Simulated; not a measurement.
# V_P (site 1) (0) in a 24-atom cell of CdP2 (Pna2_1)

Aim: the structure, spin and electronic states of V_P (site 1) in CdP2 (Pna2_1) with charge 0. The model is a cell of 24 host atoms with 1 P taken out.

Calculated with an electronic-structure code; plane-wave PAW DFT, LDA; relaxation and single points of a defect supercell.

## 1. The structure

The cell holds 23 atoms: 8 Cd and 15 P. Cell: a = 7.382 Å, b = 11.016 Å, c = 11.121 Å, α = 39.0°, β = 69.8°, γ = 71.3°. It derives from CdP2 (space group Pna2_1). Nearest the centre at fractional (0.417, 0.680, 0.314): P18 at 2.16 Å, P16 at 2.20 Å, Cd7 at 2.53 Å, Cd6 at 2.55 Å, P14 at 3.55 Å, P13 at 3.55 Å, Cd5 at 3.73 Å, Cd8 at 3.77 Å.

Screening for the image-charge correction: ε∞ = (9.62, 10.11, 10.42), ε0 = (11.36, 12.08, 11.43), from a response run on this crystal (DFPT, PBEsol) at that run's own cell.

The cell's shortest repeat is 7.4 Å.

The run is spin-polarised, with the moment locked to 1 μB.

## 2. Relaxing the atoms, LDA

Each atom starts 0.05 Å or so off its site in a random direction. Forces are taken on a 2×2×2 shifted mesh. The electron count is odd, so at least one spin is unpaired; this run locks the moment at 1 μB.

q0_M1.relax/input.yaml reads:

```yaml
crystal:
  lattice:
    - [0.0, 5.33006564, 5.10757188]
    - [9.7600382, 0.0, 5.10757188]
    - [9.7600382, 5.33006564, 0.0]
  atoms:
    - { symbol: Cd, position: [0.14968593, 0.09758943, 0.25002365] }
    - { symbol: Cd, position: [0.64968593, 0.59758943, 0.75002365] }
    - { symbol: Cd, position: [0.34758943, 0.39968593, 0.25270099] }
    - { symbol: Cd, position: [0.84758943, 0.89968593, 0.75270099] }
    - { symbol: Cd, position: [0.24997635, 0.99729901, 0.85031407] }
    - { symbol: Cd, position: [0.74997635, 0.49729901, 0.35031407] }
    - { symbol: Cd, position: [0.24729901, 0.49997635, 0.65241057] }
    - { symbol: Cd, position: [0.74729901, -2.365e-05, 0.15241057] }
    - { symbol: P, position: [0.16055721, 0.43626097, 0.06991528] }
    - { symbol: P, position: [0.66055721, 0.93626097, 0.56991528] }
    - { symbol: P, position: [0.18626097, 0.91055721, 0.58326655] }
    - { symbol: P, position: [0.68626097, 0.41055721, 0.08326655] }
    - { symbol: P, position: [0.43008472, 0.16673345, 0.83944279] }
    - { symbol: P, position: [0.93008472, 0.66673345, 0.33944279] }
    - { symbol: P, position: [0.41673345, 0.68008472, 0.31373903] }
    - { symbol: P, position: [0.91673345, 0.18008472, 0.81373903] }
    - { symbol: P, position: [0.42124363, 0.98196383, 0.14015491] }
    - { symbol: P, position: [0.92124363, 0.48196383, 0.64015491] }
    - { symbol: P, position: [0.23196383, 0.67124363, 0.20663763] }
    - { symbol: P, position: [0.73196383, 0.17124363, 0.70663763] }
    - { symbol: P, position: [0.35984509, 0.04336237, 0.57875637] }
    - { symbol: P, position: [0.85984509, 0.54336237, 0.07875637] }
    - { symbol: P, position: [0.29336237, 0.60984509, 0.76803617] }
    - { symbol: P, position: [0.79336237, 0.10984509, 0.26803617] }
  supercell: [1, 1, 1]
  defects: [{ vacancy: 14 }]
basis:
  ecutwfc: 420
  xc_grid: 2
hamiltonian:
  xc: lda
  pseudopotentials: { kind: paw, paw: { folder: soft_1 }, xc_functional: pbe }
kpoints:
  mp_grid: { grid: [2, 2, 2], shift: [0.5, 0.5, 0.5] }
magnetization:
  spin_polarized: true
  initial_magnetization: 1
  spin_locking: { lock_magnetization: hard }
scf:
  occupations: { method: fixed }
  max_iter: 80
output:
  forces: true
  charged_corrections:
    epsilon: [9.62, 10.11, 10.42]
    static_epsilon: [11.36, 12.08, 11.43]
relax:
  f_tol: 0.02
  max_steps: 80
  random_displacement: { amplitude: 0.05, seed: 3830 }
checkpoint:
  write: "../q0_M1.relax.run"
  compress: false
  write_wavefunctions: true
  write_every: 100000
```

Command:

```console
dft run input.yaml --threads 8 --pin off --max-ram 15073MiB --backend cpu --events-out ev --progress --plain --runs-dir out
```

Numbers of over 12 decimals in the logs are rounded to 6 here.

Log:

```text
[... repeated set-up lines and file paths are left out, and long positions are rounded to six places ...]
Engine: dft, aarch64-unknown-linux-gnu
Pseudopotentials: kind: paw
Pseudopotential: Cd, paw, valence charge 20, recommended cutoff 420 eV (normal), soft_1/Cd.paw
Pseudopotential: P, paw, valence charge 5, recommended cutoff 420 eV (normal), soft_1/P.paw
Functional definition: SPW92
  exchange = slater_x
  correlation = pw_c
Crystal: 23 atoms, lattice volume = 531.409 Å³
Basis set: ecut = 420 eV, 10433 PW (Γ), exchange–correlation on 100×150×150 points (8 copies of the dense FFT grid, shifted against one another)
Bands: 142, of which v1, the nominal top of the filled ones, is band 118 counted from 1 (117 counted from 0)
Symmetry: 1 space group operations
k-points: 4 of 8 (time reversal used)
Non-local potential: Cd, projectors of the file, l = 0: 3, l = 1: 2, l = 2: 2, l = 3: 1
Non-local potential: P, projectors of the file, l = 0: 2, l = 1: 2, l = 2: 1
PAW form: soft (Blöchl's): semilocal exchange-correlation on the pseudo side does not see the compensation charge
PAW frozen core: Cd, regenerated for the run's functional, and the local potential with it (the file was generated under x = pbe(κ = 0.804, μ = 0.219515), c = pbe(β = 0.066725))
PAW frozen core: P, regenerated for the run's functional, and the local potential with it (the file was generated under x = pbe(κ = 0.804, μ = 0.219515), c = pbe(β = 0.066725))
PAW one-centre angular grid: Cd, 590 points (default); XC on 64 Gauss nodes
PAW one-centre angular grid: P, 110 points (default); XC on 64 Gauss nodes
Initial density: superposition of atomic densities (chi_scale 0.1, normalization cell)
Starting moments: Σ|m| = 1 μB on 23 of 23 sites
Initial wavefunctions: pseudopotential atomic-orbital guess
Functional: x = slater, c = lda
SCF iter   1: F=—  HF=-75837.997106 eV  |F-HF|=—  |Δ(HF+E_count)|=         —  Δρ=2.27e-2 (↑2.27e-2 ↓2.06e-2)  dr2=1.64e1  dr2_m=3.78e-2  M=1.000 μB ∫|m|=1.001 μB  β_m=0.30  ethr=3.10e-3  ⟨swp⟩=6.0  Hψ=4141  notcnv=0  defer=168
preconditioner: auto → Resta (q_TF=auto, 2.381 Å⁻¹)  ε∞=6.0  [insulator: Δε(μ)=0.323 eV  Ē_g=9.423 eV  n_scr=112 (ndim 8)  ℏωp=21.1 eV  f_vac=0.023  ε∞_Penn≈6.0]
spin=Collinear: Resta preconditioning applied to the charge; magnetization (m = ρ↑ − ρ↓) channel mixes plain (no charge-response kernel on spin).
SCF iter   2: F=—  HF=-75834.965451 eV  |F-HF|=—  |Δ(HF+E_count)|=    3.03e0  Δρ=1.47e-2 (↑1.47e-2 ↓1.36e-2)  dr2=6.76e0  dr2_m=2.26e-2  M=1.000 μB ∫|m|=1.002 μB  β_m=0.55  ethr=3.10e-3  ⟨swp⟩=3.0  Hψ=1854  notcnv=0  defer=174
SCF iter   3: F=—  HF=-75832.859898 eV  |F-HF|=—  |Δ(HF+E_count)|=    2.11e0  Δρ=3.54e-3 (↑3.54e-3 ↓3.45e-3)  dr2=2.91e-1  dr2_m=1.28e-3  M=1.000 μB ∫|m|=1.012 μB  β_m=0.59  ethr=2.88e-3  ⟨swp⟩=3.0  Hψ=1316  notcnv=0  defer=179
SCF iter   4: F=—  HF=-75832.836859 eV  |F-HF|=—  |Δ(HF+E_count)|=   2.30e-2  Δρ=1.25e-3 (↑1.20e-3 ↓1.25e-3)  dr2=4.10e-2  dr2_m=7.39e-5  M=1.000 μB ∫|m|=1.019 μB  β_m=0.77  ethr=1.24e-4  ⟨swp⟩=3.1  Hψ=2154  notcnv=0  defer=179
SCF iter   5: F=—  HF=-75832.832155 eV  |F-HF|=—  |Δ(HF+E_count)|=   4.70e-3  Δρ=3.81e-4 (↑3.54e-4 ↓3.81e-4)  dr2=5.40e-3  dr2_m=8.72e-6  M=1.000 μB ∫|m|=1.021 μB  β_m=0.82  ethr=1.75e-5  ⟨swp⟩=3.0  Hψ=1771  notcnv=0  defer=180
SCF iter   6: F=—  HF=-75832.831943 eV  |F-HF|=—  |Δ(HF+E_count)|=   2.12e-4  Δρ=1.25e-4 (↑1.22e-4 ↓1.25e-4)  dr2=6.29e-4  dr2_m=6.13e-7  M=1.000 μB ∫|m|=1.022 μB  β_m=0.90  ethr=2.30e-6  ⟨swp⟩=2.5  Hψ=1926  notcnv=0  defer=180
SCF iter   7: F=—  HF=-75832.832043 eV  |F-HF|=—  |Δ(HF+E_count)|=   1.00e-4  Δρ=5.34e-5 (↑5.34e-5 ↓5.20e-5)  dr2=8.21e-5  dr2_m=1.47e-7  M=1.000 μB ∫|m|=1.022 μB  β_m=0.93  ethr=2.67e-7  ⟨swp⟩=2.4  Hψ=1867  notcnv=0  defer=180
SCF iter   8: F=-75832.832037 eV  HF=-75832.832042 eV  |F-HF|=5.16e-6  |Δ(HF+E_count)|=   1.45e-6  Δρ=2.05e-5 (↑2.04e-5 ↓2.05e-5)  dr2=7.85e-6  dr2_m=6.91e-9  M=1.000 μB ∫|m|=1.022 μB  ethr=4.26e-9  ⟨swp⟩=3.2  Hψ=4386  notcnv=0
SCF 1 converged in 8 iterations: F = -75832.832037 eV  dr2 = 7.85e-6
  greatest PAW one-centre occupation: 1.001 electrons in one spin orbital (limit 2), on the Cd atom at site 0 (counted from 0), in its partial waves of l = 0
relax step   1: F+E_penalty+E_count = -75832.83203654 eV  Δ(F+E_penalty+E_count) = +0.000e0 eV  max|allowed force component| = 1.088e0 eV/Å  Δτ_max = 0.0000 Å  (8 SCF iters, dr2 threshold 1.00e-5 eV, accepted)
[... the SCF cycles and remarks between the steps are left out from here to the last step ...]
relax step   2: F+E_penalty+E_count = -75833.28575436 eV  Δ(F+E_penalty+E_count) = -4.537e-1 eV  max|allowed force component| = 3.620e-1 eV/Å  Δτ_max = 0.1948 Å  (5 SCF iters, dr2 threshold 7.39e-5 eV, accepted)
relax step   3: F+E_penalty+E_count = -75833.39852895 eV  Δ(F+E_penalty+E_count) = -1.128e-1 eV  max|allowed force component| = 1.672e-1 eV/Å  Δτ_max = 0.1848 Å  (6 SCF iters, dr2 threshold 8.19e-6 eV, accepted)
relax step   4: F+E_penalty+E_count = -75833.41166424 eV  Δ(F+E_penalty+E_count) = -1.314e-2 eV  max|allowed force component| = 8.156e-2 eV/Å  Δτ_max = 0.0476 Å  (5 SCF iters, dr2 threshold 3.10e-6 eV, accepted)
relax step   5: F+E_penalty+E_count = -75833.41450410 eV  Δ(F+E_penalty+E_count) = -2.840e-3 eV  max|allowed force component| = 2.766e-2 eV/Å  Δτ_max = 0.0330 Å  (5 SCF iters, dr2 threshold 1.42e-6 eV, accepted)
SCF iter   1: F=—  HF=-75833.415076 eV  |F-HF|=—  |Δ(HF+E_count)|=         —  Δρ=2.87e-4 (↑2.87e-4 ↓2.71e-4)  dr2=1.27e-3  dr2_m=8.75e-6  M=1.000 μB ∫|m|=1.013 μB  β_m=0.30  ethr=5.33e-6  ⟨swp⟩=6.9  Hψ=3013  notcnv=0  defer=180
SCF iter   2: F=—  HF=-75833.414893 eV  |F-HF|=—  |Δ(HF+E_count)|=   1.83e-4  Δρ=2.08e-4 (↑2.08e-4 ↓1.98e-4)  dr2=6.48e-4  dr2_m=4.55e-6  M=1.000 μB ∫|m|=1.013 μB  β_m=0.65  ethr=5.42e-7  ⟨swp⟩=2.0  Hψ=1455  notcnv=0  defer=180
SCF iter   3: F=—  HF=-75833.414756 eV  |F-HF|=—  |Δ(HF+E_count)|=   1.37e-4  Δρ=2.09e-5 (↑2.02e-5 ↓2.09e-5)  dr2=7.94e-6  dr2_m=2.43e-8  M=1.000 μB ∫|m|=1.012 μB  β_m=0.73  ethr=2.76e-7  ⟨swp⟩=2.1  Hψ=1572  notcnv=0  defer=180
SCF iter   4: F=—  HF=-75833.415118 eV  |F-HF|=—  |Δ(HF+E_count)|=   3.62e-4  Δρ=7.10e-6 (↑6.92e-6 ↓7.10e-6)  dr2=1.22e-6  dr2_m=2.47e-9  M=1.000 μB ∫|m|=1.012 μB  β_m=0.78  ethr=3.38e-9  ⟨swp⟩=2.6  Hψ=1861  notcnv=0  defer=180
SCF iter   5: F=—  HF=-75833.415118 eV  |F-HF|=—  |Δ(HF+E_count)|=   2.99e-8  Δρ=2.68e-6 (↑2.56e-6 ↓2.68e-6)  dr2=1.96e-7  dr2_m=2.73e-10  M=1.000 μB ∫|m|=1.012 μB  β_m=0.83  ethr=5.18e-10  ⟨swp⟩=2.0  Hψ=1734  notcnv=0  defer=180
SCF iter   6: F=-75833.415118 eV  HF=-75833.415118 eV  |F-HF|=7.39e-9  |Δ(HF+E_count)|=   5.79e-9  Δρ=9.84e-7 (↑9.84e-7 ↓9.62e-7)  dr2=2.61e-8  dr2_m=1.23e-11  M=1.000 μB ∫|m|=1.012 μB  ethr=4.26e-11  ⟨swp⟩=5.0  Hψ=3522  notcnv=0
SCF 6 converged in 6 iterations: F = -75833.415118 eV  dr2 = 2.61e-8
relax step   6: F+E_penalty+E_count = -75833.41511803 eV  Δ(F+E_penalty+E_count) = -6.139e-4 eV  max|allowed force component| = 9.596e-3 eV/Å  Δτ_max = 0.0146 Å  (6 SCF iters, accepted)
NSCF: frozen V_eff on 4 k-points
the band table was solved once a step of the walk had ended and its energy, with any forces and stress, was formed, with the checks that follow a solve (5547 applications of the Hamiltonian). They found nothing against the state; [...]
SCF converged after 6 iterations
Stability checked in part: among states of this total moment the steps that led to this state did not find it unstable. No probe was made; neither looks for a lower state of another moment (fixed_total_moment; see scf.lower_state_search)
Magnetization: 1.0000 μB (118.0000 up, 117.0000 down)
Absolute magnetization: 1.0150 μB (∫|ρ↑−ρ↓|, with the PAW one-centre terms)
Spin contamination: 0.0012 ħ² per cell (⟨S²⟩ above its minimum at these occupations)
Per-site moments (μB) at R_I (Å): [(0.011540, 1.034457), (0.00204488, 1.027526), (0.019064, 1.045285), [... 20 left out ...]
Free energy (F): -75833.415118 eV
Harris-Foulkes:  -75833.415118 eV  (|F-HF|=7.39e-9)
Internal energy: -75833.415118 eV  (E = F + TS)
E sigma→0 (E₀):  -75833.415118 eV
Fermi energy:    7.734038 (↑ 7.734038, ↓ 7.181272) eV
--- Per-component energies (eV) ---
  E_band       = -4089.763247
  E_kinetic    = 4562.163010
  E_local      = -34183.746538  (includes V_loc(G=0)·N_el)
  E_nonlocal   = 1509.512726
  E_hartree    = 15541.767661
  E_xc         = -2331.715037
  E_vxc        = -2492.730439  (∫ρ·V_xc dr)
  E_paw        = -39629.664826  (= ΣΔE_a)
  E_vpaw       = -4568.505259  (= ΣTr[D̂ρ^β])
  E_aug_tail   = 0.002274  (compensation charges beyond the density's cutoff)
  E_ewald      = -21309.627216
  E_core_change = 7.892829  (= ΣΔE_core)
  E_smearing   = -0.000000  (= −TS)
  E_closure    = 0.000000  (closes the sum)
  Σ components = -75833.415118   (vs F -75833.415118, Δ=0.00e0)
--- Forces (eV/Å), atoms counted from 1 ---
  atom   1  Cd     0.00157669     0.00210745     0.00087928
  atom   2  Cd     0.00037539    -0.00782691    -0.00249428
  atom   3  Cd    -0.00263532     0.00410633    -0.00233386
  atom   4  Cd     0.00242618    -0.00045510     0.00379527
  atom   5  Cd    -0.00083747    -0.00139779    -0.00226896
  atom   6  Cd     0.00405504     0.00537387     0.00111637
  atom   7  Cd     0.00118240     0.00108690     0.00627358
  atom   8  Cd    -0.00512634     0.00538472    -0.00959605
  atom   9  P     -0.00297147     0.00269165    -0.00076359
  atom  10  P     -0.00495741     0.00262997     0.00360021
  atom  11  P      0.00018392     0.00205048     0.00257800
  atom  12  P      0.00038735    -0.00306364    -0.00131025
  atom  13  P     -0.00026793    -0.00127811    -0.00374013
  atom  14  P     -0.00120261    -0.00474644    -0.00269146
  atom  15  P      0.00541439    -0.00544342    -0.00010432
  atom  16  P      0.00031460    -0.00096007     0.00412304
  atom  17  P      0.00169541     0.00174149     0.00180386
  atom  18  P      0.00499861     0.00037521    -0.00234953
  atom  19  P     -0.00541586    -0.00084271     0.00613821
  atom  20  P      0.00266625    -0.00129400    -0.00032744
  atom  21  P      0.00187121    -0.00024964    -0.00377526
  atom  22  P     -0.00406157    -0.00192286     0.00064225
  atom  23  P      0.00033102     0.00191765     0.00081528
  max |Σ_I F_I| component: 1.50e-5 eV/Å
--- Band table (eV; the first three rows and the last of 8) ---
  k-point 0 ↑: bands = ["-94.9903", "-94.9465", "-94.8035", "-94.7743", [... 134 left out ...] "11.7312", "11.8424", "11.9598", "12.0164"]
  k-point 1 ↑: bands = ["-94.9903", "-94.9465", "-94.8035", "-94.7743", [... 134 left out ...] "11.6945", "11.8208", "11.8947", "12.2127"]
  [... further k-points left out ...]
--- Relaxed structure (6 steps of the walk, 6 accepted, 0 SCFs on fresh bases) ---
  F+E_penalty+E_count = -75833.41511803 eV   max|allowed force component| = 9.596e-3 eV/Å
  atoms:
    - { symbol: Cd, position: [0.157056, 0.098722, 0.237549] }
    - { symbol: Cd, position: [0.648456, 0.598837, 0.751355] }
    - { symbol: Cd, position: [0.336806, 0.413336, 0.254079] }
    - { symbol: Cd, position: [0.845426, 0.905832, 0.745053] }
    - { symbol: Cd, position: [0.248892, 0.977526, 0.867606] }
    - { symbol: Cd, position: [0.803201, 0.476275, 0.353016] }
    - { symbol: Cd, position: [0.231782, 0.487309, 0.670019] }
    - { symbol: Cd, position: [0.728093, -0.002056, 0.155415] }
    - { symbol: P, position: [0.160745, 0.440346, 0.064346] }
    - { symbol: P, position: [0.655337, 0.940247, 0.566852] }
    - { symbol: P, position: [0.184216, 0.918724, 0.573518] }
    - { symbol: P, position: [0.676950, 0.409836, 0.086775] }
    - { symbol: P, position: [0.428631, 0.167384, 0.836815] }
    - { symbol: P, position: [0.942560, 0.671258, 0.334848] }
    - { symbol: P, position: [0.917412, 0.176138, 0.819606] }
    - { symbol: P, position: [0.414727, 0.958977, 0.144675] }
    - { symbol: P, position: [0.914513, 0.482388, 0.640065] }
    - { symbol: P, position: [0.253595, 0.671409, 0.232088] }
    - { symbol: P, position: [0.732162, 0.170621, 0.709942] }
    - { symbol: P, position: [0.353329, 0.046763, 0.578171] }
    - { symbol: P, position: [0.857449, 0.547357, 0.071232] }
    - { symbol: P, position: [0.293324, 0.618468, 0.760022] }
    - { symbol: P, position: [0.790096, 0.111235, 0.265654] }
```

Run time: 49 s. Hardware: 8 threads of Arm Neoverse V2, shared host; peak memory 3 GiB.

Relaxation path:

| step | energy less that of the first step (eV) | largest force component (eV/Å) |
| --- | --- | --- |
| 1 | 0.0000 | 1.0876 |
| 2 | -0.4537 | 0.3620 |
| 3 | -0.5665 | 0.1672 |
| 4 | -0.5796 | 0.0816 |
| 5 | -0.5825 | 0.0277 |
| 6 | -0.5831 | 0.0096 |

The atoms that moved most (Å, from the sites as typed, ahead of the random displacement, the mean shift of all atoms taken out):

| atom | dx | dy | dz | length |
| --- | --- | --- | --- | --- |
| Cd6 | -0.179 | 0.293 | 0.169 | 0.382 |
| P18 | 0.250 | 0.245 | 0.116 | 0.369 |
| P16 | -0.180 | -0.016 | -0.146 | 0.233 |
| Cd3 | 0.147 | -0.056 | 0.019 | 0.158 |
| Cd7 | 0.048 | 0.006 | -0.140 | 0.148 |
| Cd8 | 0.010 | -0.092 | -0.104 | 0.139 |
| Cd5 | -0.024 | 0.081 | -0.102 | 0.132 |
| Cd1 | -0.110 | -0.033 | 0.048 | 0.125 |

Final coordinates:

```xyz
23
Lattice="0.0000 5.3301 5.1076 9.7600 0.0000 5.1076 9.7600 5.3301 0.0000" Properties=species:S:1:pos:R:3 pbc="T T T"
Cd    3.2820    2.1033    1.3064
Cd   13.1779    7.4611    6.3706
Cd    6.5140    3.1495    3.8314
Cd   16.1127    8.4774    8.9447
Cd   18.0086    5.9510    6.2640
Cd    8.0939    6.1627    6.5350
Cd   11.2956    4.8067    3.6728
Cd    1.4968    4.7092    3.7083
P     4.9258    1.1998    3.0701
P    14.7093    6.5143    8.1496
P    14.5643    4.0388    5.6333
P     4.8469    4.0707    5.5508
P     9.8010    6.7449    3.0442
P     9.8196    6.8087    8.2427
P     9.7185    9.2584    5.5854
P    10.7717    2.9817    7.0163
P    10.9552    8.2860    7.1348
P     8.8182    2.5887    4.7245
P     8.5943    7.6865    4.6110
P     6.0994    4.9650    2.0435
P     6.0375    4.9499    7.1752
P    13.4541    5.6144    4.6570
P     3.6785    5.6272    4.6036
```

The largest force component ends at 0.0096 eV/Å, within the tolerance of 0.02 eV/Å. The energy fell by 0.58 eV, counted from the randomly displaced start.

Neighbours of the ideal centre at the end:

| atom | distance (Å) |
| --- | --- |
| P18 | 1.803 |
| P16 | 1.995 |
| Cd7 | 2.665 |
| Cd6 | 2.932 |
| P14 | 3.454 |
| P13 | 3.557 |
| Cd5 | 3.641 |
| Cd8 | 3.663 |
| Cd3 | 3.720 |

(Part 1 of 2 ends here.)

[Logs are printed without paths, hosts, clocks, repeated set-up lines and the standing remarks that a program may print on its own settings, such as how far it seeks lower states.]

[Hosts, paths, dates, database ids (printed as entryN), source tags and the programs' standing remarks are cut or masked in the printed files.]

[A defect's name tells the site on which it was built; relaxed atoms can leave that site.]

[For some hosts the program warned that the k-mesh of the response run may be too coarse for force constants and the static dielectric constant; such warnings are not shown here.]
